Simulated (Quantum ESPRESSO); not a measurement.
# Bands by layer and vacuum level of the (100) face of rock-salt LiF (16-atom slab), part 2 of 5

Wanted: the bands by layer, the work function or ionisation potential, and valence spectra of the (100) face of rock-salt LiF (16-atom slab).

Quantum ESPRESSO 7.5; DFT, PBEsol, plane waves, ultrasoft GBRV pseudopotentials, scalar-relativistic.

So far, gap on the k-mesh (eV): step 2 (relaxation) 6.93.

### 3. Self-consistent run

The self-consistent run comes first.

scf.in

```
&control
  calculation = 'scf'
  prefix = 'pes'
  outdir = './tmp'
  pseudo_dir = './pp'
  tprnfor = .true.
/
&system
  ibrav = 0
  nat = 16
  ntyp = 2
  ecutwfc = 40.0
  ecutrho = 200.0
  occupations = 'smearing'
  nbnd = 53
  smearing = 'fd'
  degauss = 0.00147
/
&electrons
  conv_thr = 9.6e-08
  mixing_beta = 0.3
  electron_maxstep = 120
  mixing_mode = 'local-TF'
/
ATOMIC_SPECIES
F 18.9984 f_pbesol_v1.4.uspp.F.UPF
Li 6.9400 li_pbesol_v1.4.uspp.F.UPF
CELL_PARAMETERS angstrom
 2.848225940 0.000000000 0.000000000
 -2.848225940 2.848225940 0.000000000
 0.000000000 0.000000000 30.097998200
ATOMIC_POSITIONS crystal
F 1.000000000 0.500000000 0.733287930
Li 1.000000000 1.000000000 0.731165690
F 1.000000000 1.000000000 0.666226990
Li 1.000000000 0.500000000 0.666715010
F 1.000000000 0.500000000 0.600144150
Li 1.000000000 1.000000000 0.600116030
F 1.000000000 1.000000000 0.533457370
Li 1.000000000 0.500000000 0.533457370
F 1.000000000 0.500000000 0.466542630
Li 1.000000000 1.000000000 0.466542630
F 1.000000000 1.000000000 0.399855850
Li 1.000000000 0.500000000 0.399883970
F 1.000000000 0.500000000 0.333773010
Li 1.000000000 1.000000000 0.333284990
F 1.000000000 1.000000000 0.266712070
Li 1.000000000 0.500000000 0.268834310
K_POINTS automatic
12 12 1 0 0 0
```

The run is started by

```bash
OMP_NUM_THREADS=1 mpirun -n 4 pw.x -nk 4 -in scf.in > scf.out
```

The program printed:

```text
[banner, memory and clock lines left out]
Program PWSCF v.7.5 starts

          URL

     Message from routine setup:
     using ibrav=0 with symmetry is DISCOURAGED, use correct ibrav instead

     G-vector sticks info

     bravais-lattice index     =            0
     lattice parameter (alat)  =       5.3824  a.u.
     unit-cell volume          =    1647.7188 (a.u.)^3
     number of atoms/cell      =           16
     number of atomic types    =            2
     number of electrons       =        80.00
     number of Kohn-Sham states=           53
     kinetic-energy cutoff     =      40.0000  Ry
     charge density cutoff     =     200.0000  Ry
     scf convergence threshold =      9.6E-08
     mixing beta               =       0.3000
     number of iterations used =            8  local-TF  mixing
     Exchange-correlation= SLA  PW   PSX  PSC
                           (   1   4  10   8   0   0   0)

     celldm(1)=   5.382367  celldm(2)=   0.000000  celldm(3)=   0.000000
     celldm(4)=   0.000000  celldm(5)=   0.000000  celldm(6)=   0.000000

     crystal axes: (cart. coord. in units of alat)
               a(1) = (   1.000000   0.000000   0.000000 )
               a(2) = (  -1.000000   1.000000   0.000000 )
               a(3) = (   0.000000   0.000000  10.567279 )

     reciprocal axes: (cart. coord. in units 2 pi/alat)
               b(1) = (  1.000000  1.000000 -0.000000 )
               b(2) = (  0.000000  1.000000  0.000000 )
               b(3) = (  0.000000 -0.000000  0.094632 )

     PseudoPot. # 1 for F  read from file:
     ./pp/f_pbesol_v1.4.uspp.F.UPF
     Pseudo is Ultrasoft, Zval =  7.0
     Generated by new atomic code, or converted to UPF format
     Using radial grid of  799 points,  4 beta functions with:
                l(1) =   0
                l(2) =   0
                l(3) =   1
                l(4) =   1
     Q(r) pseudized with  8 coefficients,  rinner =    0.950   0.950   0.950

     PseudoPot. # 2 for Li read from file:
     ./pp/li_pbesol_v1.4.uspp.F.UPF
     Pseudo is Ultrasoft, Zval =  3.0
     Generated by new atomic code, or converted to UPF format
     Using radial grid of  751 points,  5 beta functions with:
                l(1) =   0
                l(2) =   0
                l(3) =   0
                l(4) =   1
                l(5) =   1
     Q(r) pseudized with 10 coefficients,  rinner =    1.150   1.150   1.150

     atomic species   valence    mass     pseudopotential
     F                 7.00    18.99840     F ( 1.00)
     Li                3.00     6.94000     Li( 1.00)

     16 Sym. Ops., with inversion, found ( 8 have fractional translation)

   Cartesian axes

     site n.     atom                  positions (alat units)
         1        F      tau(   1) = (   0.5000000   0.5000000   7.7488582  )
         2        Li     tau(   2) = (   0.0000000   1.0000000   7.7264319  )
         3        F      tau(   3) = (   0.0000000   1.0000000   7.0402065  )
         4        Li     tau(   4) = (   0.5000000   0.5000000   7.0453635  )
         5        F      tau(   5) = (   0.5000000   0.5000000   6.3418907  )
         6        Li     tau(   6) = (   0.0000000   1.0000000   6.3415935  )
         7        F      tau(   7) = (   0.0000000   1.0000000   5.6371929  )
         8        Li     tau(   8) = (   0.5000000   0.5000000   5.6371929  )
         9        F      tau(   9) = (   0.5000000   0.5000000   4.9300861  )
        10        Li     tau(  10) = (   0.0000000   1.0000000   4.9300861  )
        11        F      tau(  11) = (   0.0000000   1.0000000   4.2253883  )
        12        Li     tau(  12) = (   0.5000000   0.5000000   4.2256855  )
        13        F      tau(  13) = (   0.5000000   0.5000000   3.5270725  )
        14        Li     tau(  14) = (   0.0000000   1.0000000   3.5219155  )
        15        F      tau(  15) = (   0.0000000   1.0000000   2.8184209  )
        16        Li     tau(  16) = (   0.5000000   0.5000000   2.8408472  )

     number of k points=    28  Fermi-Dirac smearing, width (Ry)=  0.0015
                       cart. coord. in units 2pi/alat
        k(    1) = (   0.0000000   0.0000000   0.0000000), wk =   0.0138889
        k(    2) = (   0.0000000   0.0833333   0.0000000), wk =   0.0555556
        k(    3) = (   0.0000000   0.1666667   0.0000000), wk =   0.0555556
        k(    4) = (   0.0000000   0.2500000   0.0000000), wk =   0.0555556
        k(    5) = (   0.0000000   0.3333333   0.0000000), wk =   0.0555556
        k(    6) = (   0.0000000   0.4166667   0.0000000), wk =   0.0555556
        k(    7) = (   0.0000000  -0.5000000   0.0000000), wk =   0.0277778
        k(    8) = (   0.0833333   0.0833333   0.0000000), wk =   0.0555556
        k(    9) = (   0.0833333   0.1666667   0.0000000), wk =   0.1111111
        k(   10) = (   0.0833333   0.2500000   0.0000000), wk =   0.1111111
        k(   11) = (   0.0833333   0.3333333   0.0000000), wk =   0.1111111
        k(   12) = (   0.0833333   0.4166667   0.0000000), wk =   0.1111111
        k(   13) = (   0.0833333   0.5000000   0.0000000), wk =   0.0555556
        k(   14) = (   0.1666667   0.1666667   0.0000000), wk =   0.0555556
        k(   15) = (   0.1666667   0.2500000   0.0000000), wk =   0.1111111
        k(   16) = (   0.1666667   0.3333333   0.0000000), wk =   0.1111111
[...]
k(   21) = (   0.2500000   0.4166667   0.0000000), wk =   0.1111111
        k(   22) = (   0.2500000   0.5000000   0.0000000), wk =   0.0555556
        k(   23) = (   0.3333333   0.3333333   0.0000000), wk =   0.0555556
        k(   24) = (   0.3333333   0.4166667   0.0000000), wk =   0.1111111
        k(   25) = (   0.3333333   0.5000000   0.0000000), wk =   0.0555556
        k(   26) = (   0.4166667   0.4166667   0.0000000), wk =   0.0555556
        k(   27) = (   0.4166667   0.5000000   0.0000000), wk =   0.0555556
        k(   28) = (  -0.5000000  -0.5000000   0.0000000), wk =   0.0138889

     Dense  grid:    78593 G-vectors     FFT dimensions: (  25,  36, 270)

     Smooth grid:    56321 G-vectors     FFT dimensions: (  24,  32, 240)

     Initial potential from superposition of free atoms

     starting charge      76.3935, renormalised to      80.0000

     negative rho (up, down):  2.236E-04 0.000E+00
     Starting wfcs are   72 randomized atomic wfcs

     per-process dynamical memory:   115.0 Mb

     Self-consistent Calculation

     iteration #  1     ecut=    40.00 Ry     beta= 0.30
     Davidson diagonalization with overlap
     ethr =  1.00E-02,  avg # of iterations =  4.1

     Threshold (ethr) on eigenvalues was too large:
[...]
Davidson diagonalization with overlap
     ethr =  4.86E-10,  avg # of iterations =  2.0

     negative rho (up, down):  2.654E-04 0.000E+00

     total energy              =    -505.25254020 Ry
     estimated scf accuracy    <       0.00000016 Ry

     iteration # 24     ecut=    40.00 Ry     beta= 0.30
     Davidson diagonalization with overlap
     ethr =  2.01E-10,  avg # of iterations =  1.7

     negative rho (up, down):  2.042E-04 0.000E+00

     End of self-consistent calculation

          k = 0.0000 0.0000 0.0000 (  7139 PWs)   bands (ev):

   -43.5675 -43.5675 -43.3924 -43.3828 -43.3717 -43.3507 -43.3268 -43.3174
   -23.0573 -23.0169 -22.9033 -22.7422 -22.5646 -22.4177 -22.2778 -22.2722
    -6.1661  -5.8652  -5.3649  -4.7664  -4.1960  -4.1959  -4.1931  -4.1159
    -4.1159  -3.9427  -3.9426  -3.7449  -3.7200  -3.7200  -3.4956  -3.4956
    -3.4439  -3.3245  -3.3245  -3.2611  -3.2190  -3.2190  -3.1866  -3.1866
     3.8112   3.8614   4.6266   5.4829   5.8975   6.4628   6.5472   7.3835
     7.7446   8.6451   9.0476  10.1455  10.3351

          k = 0.0000 0.0833 0.0000 (  7099 PWs)   bands (ev):

   -43.5659 -43.5659 -43.3898 -43.3807 -43.3700 -43.3495 -43.3261 -43.3172
   -23.0398 -23.0014 -22.8910 -22.7342 -22.5611 -22.4181 -22.2744 -22.2697
    -6.1108  -5.8255  -5.3551  -4.8086  -4.3249  -4.2737  -4.1640  -4.1508
    -4.0865  -4.0070  -3.9175  -3.8591  -3.7157  -3.7003  -3.5867  -3.4815
    -3.4506  -3.3827  -3.3144  -3.3090  -3.2647  -3.2127  -3.2112  -3.1827
     3.9362   3.9857   4.7542   5.6114   6.0277   6.5528   6.6606   7.4349
     7.8163   8.6884   9.0710  10.2006  10.3294

          k = 0.0000 0.1667 0.0000 (  7091 PWs)   bands (ev):

   -43.5614 -43.5614 -43.3822 -43.3747 -43.3654 -43.3462 -43.3244 -43.3166
   -22.9894 -22.9570 -22.8563 -22.7126 -22.5532 -22.4222 -22.2651 -22.2625
    -5.9522  -5.7212  -5.3517  -4.9514  -4.6067  -4.4781  -4.2735  -4.2707
    -4.0726  -4.0028  -3.9529  -3.9388  -3.8473  -3.6852  -3.6616  -3.6469
[...]
7.9671   8.8235   9.0705  10.2470  10.3420

          k = 0.0000 0.2500 0.0000 (  7071 PWs)   bands (ev):

[...]
8.0142   8.9218   9.0789  10.0193  10.3864

          k = 0.0000 0.3333 0.0000 (  7031 PWs)   bands (ev):

[...]
8.2478   8.7756   9.1333   9.9281  10.0348

          k = 0.0000 0.4167 0.0000 (  7047 PWs)   bands (ev):

[...]
8.3666   8.7647   9.0803   9.4373   9.5872

          k = 0.0000-0.5000 0.0000 (  7038 PWs)   bands (ev):

[...]
8.5806   8.5806   9.0492   9.0498   9.5884

          k = 0.0833 0.0833 0.0000 (  7083 PWs)   bands (ev):

[...]
7.8921   8.7454   9.1035  10.2691  10.3387

          k = 0.0833 0.1667 0.0000 (  7094 PWs)   bands (ev):

[...]
8.0568   8.9167   9.1319  10.2978  10.4440

          k = 0.0833 0.2500 0.0000 (  7080 PWs)   bands (ev):

[...]
8.1374   9.0274   9.2105  10.1191  10.5215

          k = 0.0833 0.3333 0.0000 (  7033 PWs)   bands (ev):

[...]
8.4092   8.9128   9.2904  10.0803  10.1796

          k = 0.0833 0.4167 0.0000 (  7016 PWs)   bands (ev):

[...]
8.5317   8.9154   9.2586   9.6108   9.7069

          k = 0.0833 0.5000 0.0000 (  7024 PWs)   bands (ev):

[...]
8.7658   8.7660   9.1865   9.1871   9.7217

          k = 0.1667 0.1667 0.0000 (  7091 PWs)   bands (ev):

[...]
8.2696   9.1830   9.2526  10.3824  10.7033

          k = 0.1667 0.2500 0.0000 (  7088 PWs)   bands (ev):

[...]
8.4560   9.2923   9.5767  10.3714  10.8666

          k = 0.1667 0.3333 0.0000 (  7031 PWs)   bands (ev):

[...]
8.8566   9.2965   9.7182  10.4936  10.5695

          k = 0.1667 0.4167 0.0000 (  7004 PWs)   bands (ev):

[...]
k = 0.1667 0.5000 0.0000 (  6998 PWs)   bands (ev):

[...]
k = 0.2500 0.2500 0.0000 (  7064 PWs)   bands (ev):

[...]
k = 0.2500 0.3333 0.0000 (  7018 PWs)   bands (ev):

[...]
k = 0.2500 0.4167 0.0000 (  7000 PWs)   bands (ev):

[...]
9.6686  10.0226  10.4453  10.6461  10.7050

          k = 0.2500 0.5000 0.0000 (  6994 PWs)   bands (ev):

[...]
9.9748   9.9748  10.2411  10.2411  10.7176

          k = 0.3333 0.3333 0.0000 (  7030 PWs)   bands (ev):

[...]
10.1046  10.6223  10.8105  11.5209  11.5567

          k = 0.3333 0.4167 0.0000 (  7000 PWs)   bands (ev):

[...]
10.5484  10.8171  11.1507  11.2621  11.4514

          k = 0.3333 0.5000 0.0000 (  7014 PWs)   bands (ev):

[...]
10.7111  10.7112  11.0696  11.0706  11.4147

          k = 0.4167 0.4167 0.0000 (  6996 PWs)   bands (ev):

[...]
11.4552  11.4626  11.5124  11.5902  11.6341

          k = 0.4167 0.5000 0.0000 (  6996 PWs)   bands (ev):

[...]
-4.2085  -4.2085  -4.1149  -4.1149  -4.0041  -4.0041  -3.5091  -3.5091
    10.5437  10.5437  11.1324  11.1324  11.1705  11.1707  11.2264  11.2264
    11.2658  11.2658  11.7028  11.7037  11.8600

          k =-0.5000-0.5000 0.0000 (  6984 PWs)   bands (ev):

   -43.5262 -43.5262 -43.3306 -43.3306 -43.3179 -43.3179 -43.3054 -43.3054
   -22.4644 -22.4644 -22.3693 -22.3693 -22.3548 -22.3548 -21.9801 -21.9801
    -6.2227  -6.2227  -6.0675  -6.0674  -5.7647  -5.7647  -5.3802  -5.3802
    -4.9885  -4.9885  -4.6623  -4.6623  -4.4081  -4.4081  -4.2504  -4.2504
    -4.2502  -4.2502  -4.1505  -4.1505  -4.0501  -4.0501  -3.5076  -3.5076
    11.3680  11.3680  11.4365  11.4366  11.4366  11.4366  11.4794  11.4794
    11.5983  11.5988  11.8172  11.8174  12.0864

     the Fermi energy is    -1.7271 ev

!    total energy              =    -505.25254016 Ry
     estimated scf accuracy    <       0.00000006 Ry
     smearing contrib. (-TS)   =       0.00000000 Ry
     internal energy E=F+TS    =    -505.25254016 Ry

     The total energy is F=E-TS. E is the sum of the following terms:
     one-electron contribution =   -6051.47643186 Ry
     hartree contribution      =    3045.42421035 Ry
     xc contribution           =    -101.25444699 Ry
     ewald contribution        =    2602.05412834 Ry

     convergence has been achieved in  24 iterations

     Forces acting on atoms (cartesian axes, Ry/au):

     atom    1 type  1   force =     0.00000000    0.00000000    0.00018759
     atom    2 type  2   force =     0.00000000   -0.00000000   -0.00004367
     atom    3 type  1   force =     0.00000000    0.00000000    0.00081523
     atom    4 type  2   force =     0.00000000    0.00000000   -0.00049762
     atom    5 type  1   force =     0.00000000    0.00000000   -0.00062393
     atom    6 type  2   force =     0.00000000    0.00000000   -0.00092505
     atom    7 type  1   force =     0.00000000    0.00000000   -0.00056440
     atom    8 type  2   force =     0.00000000    0.00000000   -0.00023134
     atom    9 type  1   force =     0.00000000   -0.00000000    0.00056440
     atom   10 type  2   force =     0.00000000   -0.00000000    0.00023134
     atom   11 type  1   force =     0.00000000    0.00000000    0.00062393
     atom   12 type  2   force =     0.00000000    0.00000000    0.00092505
     atom   13 type  1   force =     0.00000000    0.00000000   -0.00081523
     atom   14 type  2   force =     0.00000000    0.00000000    0.00049762
     atom   15 type  1   force =     0.00000000    0.00000000   -0.00018759
     atom   16 type  2   force =     0.00000000    0.00000000    0.00004367

     Total force =     0.002266     Total SCF correction =     0.000306
     SCF correction compared to forces is large: reduce conv_thr to get better values

     XML data file, charge density, pseudopotentials, collected wavefunctions

                                        0.00s GPU  (     932 calls)
```

The job ended after 2.4 min (4 MPI ranks of Arm Neoverse V2, shared host; 9.7 min of CPU time).

Numbers from this step:

```
Fermi energy      : -1.727 eV
gap on the k-mesh : 6.922 eV
```

### 4. Planar potential and vacuum level

pp.x writes the bare plus Hartree potential and average.x takes its planar mean, whose flat part in the vacuum is the vacuum level.

pp.in

```
&inputpp
  prefix = 'pes'
  outdir = './tmp'
  filplot = 'v.dat'
  plot_num = 11
/
```

average.in

```
1
v.dat
1.0
400
3
3.779
```

The run is started by

```bash
OMP_NUM_THREADS=1 pp.x -in pp.in > pp.out
OMP_NUM_THREADS=1 average.x < average.in > average.out
```

The program printed:

```text
[banner, memory and clock lines left out]
Program POST-PROC v.7.5 starts

          URL

     ./tmp/pes.save/

     IMPORTANT: XC functional enforced from input :
     Exchange-correlation= PBESOL
                           (   1   4  10   8   0   0   0)
     Any further DFT definition will be discarded
     Please, verify this is what you really want

     G-vector sticks info

     negative rho (up, down):  2.042E-04 0.000E+00

     Calling punch_plot, plot_num =  11
     Writing data to file  v.dat
     Message from routine chdens:
     namelist plot not found or invalid, exiting
```

The job ended after 1.5 s (1 MPI rank).

This step gave:

```yaml
ionisation_potential_upper_face: 7.682 eV
upper_vacuum_level_less_the_lowest_empty_level_kohn_sham_affinity: 0.7596 eV
ionisation_potential_lower_face: 7.682 eV
```

The planar mean, electrostatic potential oscillates, so the rows of the table below give means over windows of 2.03 Å about each position, cut where the curve ends. Its maxima inside the range that stand out by 2 % of the span (Å: eV): 9.0: 5.83, 11.1: 5.99, 13.0: 6.01, 15.0: 6.03, 17.1: 6.01, 19.0: 5.99, 21.1: 5.83. Its minima: 8.1: -5.48, 10.0: -5.61, 12.0: -5.60, 14.1: -5.57, 16.0: -5.57, 18.1: -5.60, 20.1: -5.61, 22.0: -5.48.

From the valence-band maximum. Planar mean, electrostatic potential against z; means over each step:

```tsv
z (Å)	planar mean, electrostatic potential (eV)
1.01	7.68
3.04	7.68
5.08	7.68
7.11	4.09
9.14	1.10
11.17	1.14
13.20	1.23
15.23	1.27
17.26	1.24
19.29	1.15
21.32	1.16
23.35	6.21
25.38	7.68
27.41	7.68
29.44	7.68
```

(Continued in part 3 of 5.)

[Logs are printed without paths, hosts, clocks, repeated set-up lines and the standing remarks that a program may print on its own settings, such as how far it seeks lower states.]

[Hosts, paths, dates, database ids (printed as entryN), source tags and the programs' standing remarks are cut or masked in the printed files.]

[Maps of the electrostatic potential energy from the unnamed code leave out the sawtooth potential of an applied field or a dipole correction, so their vacuum need not be flat; work functions include it.]
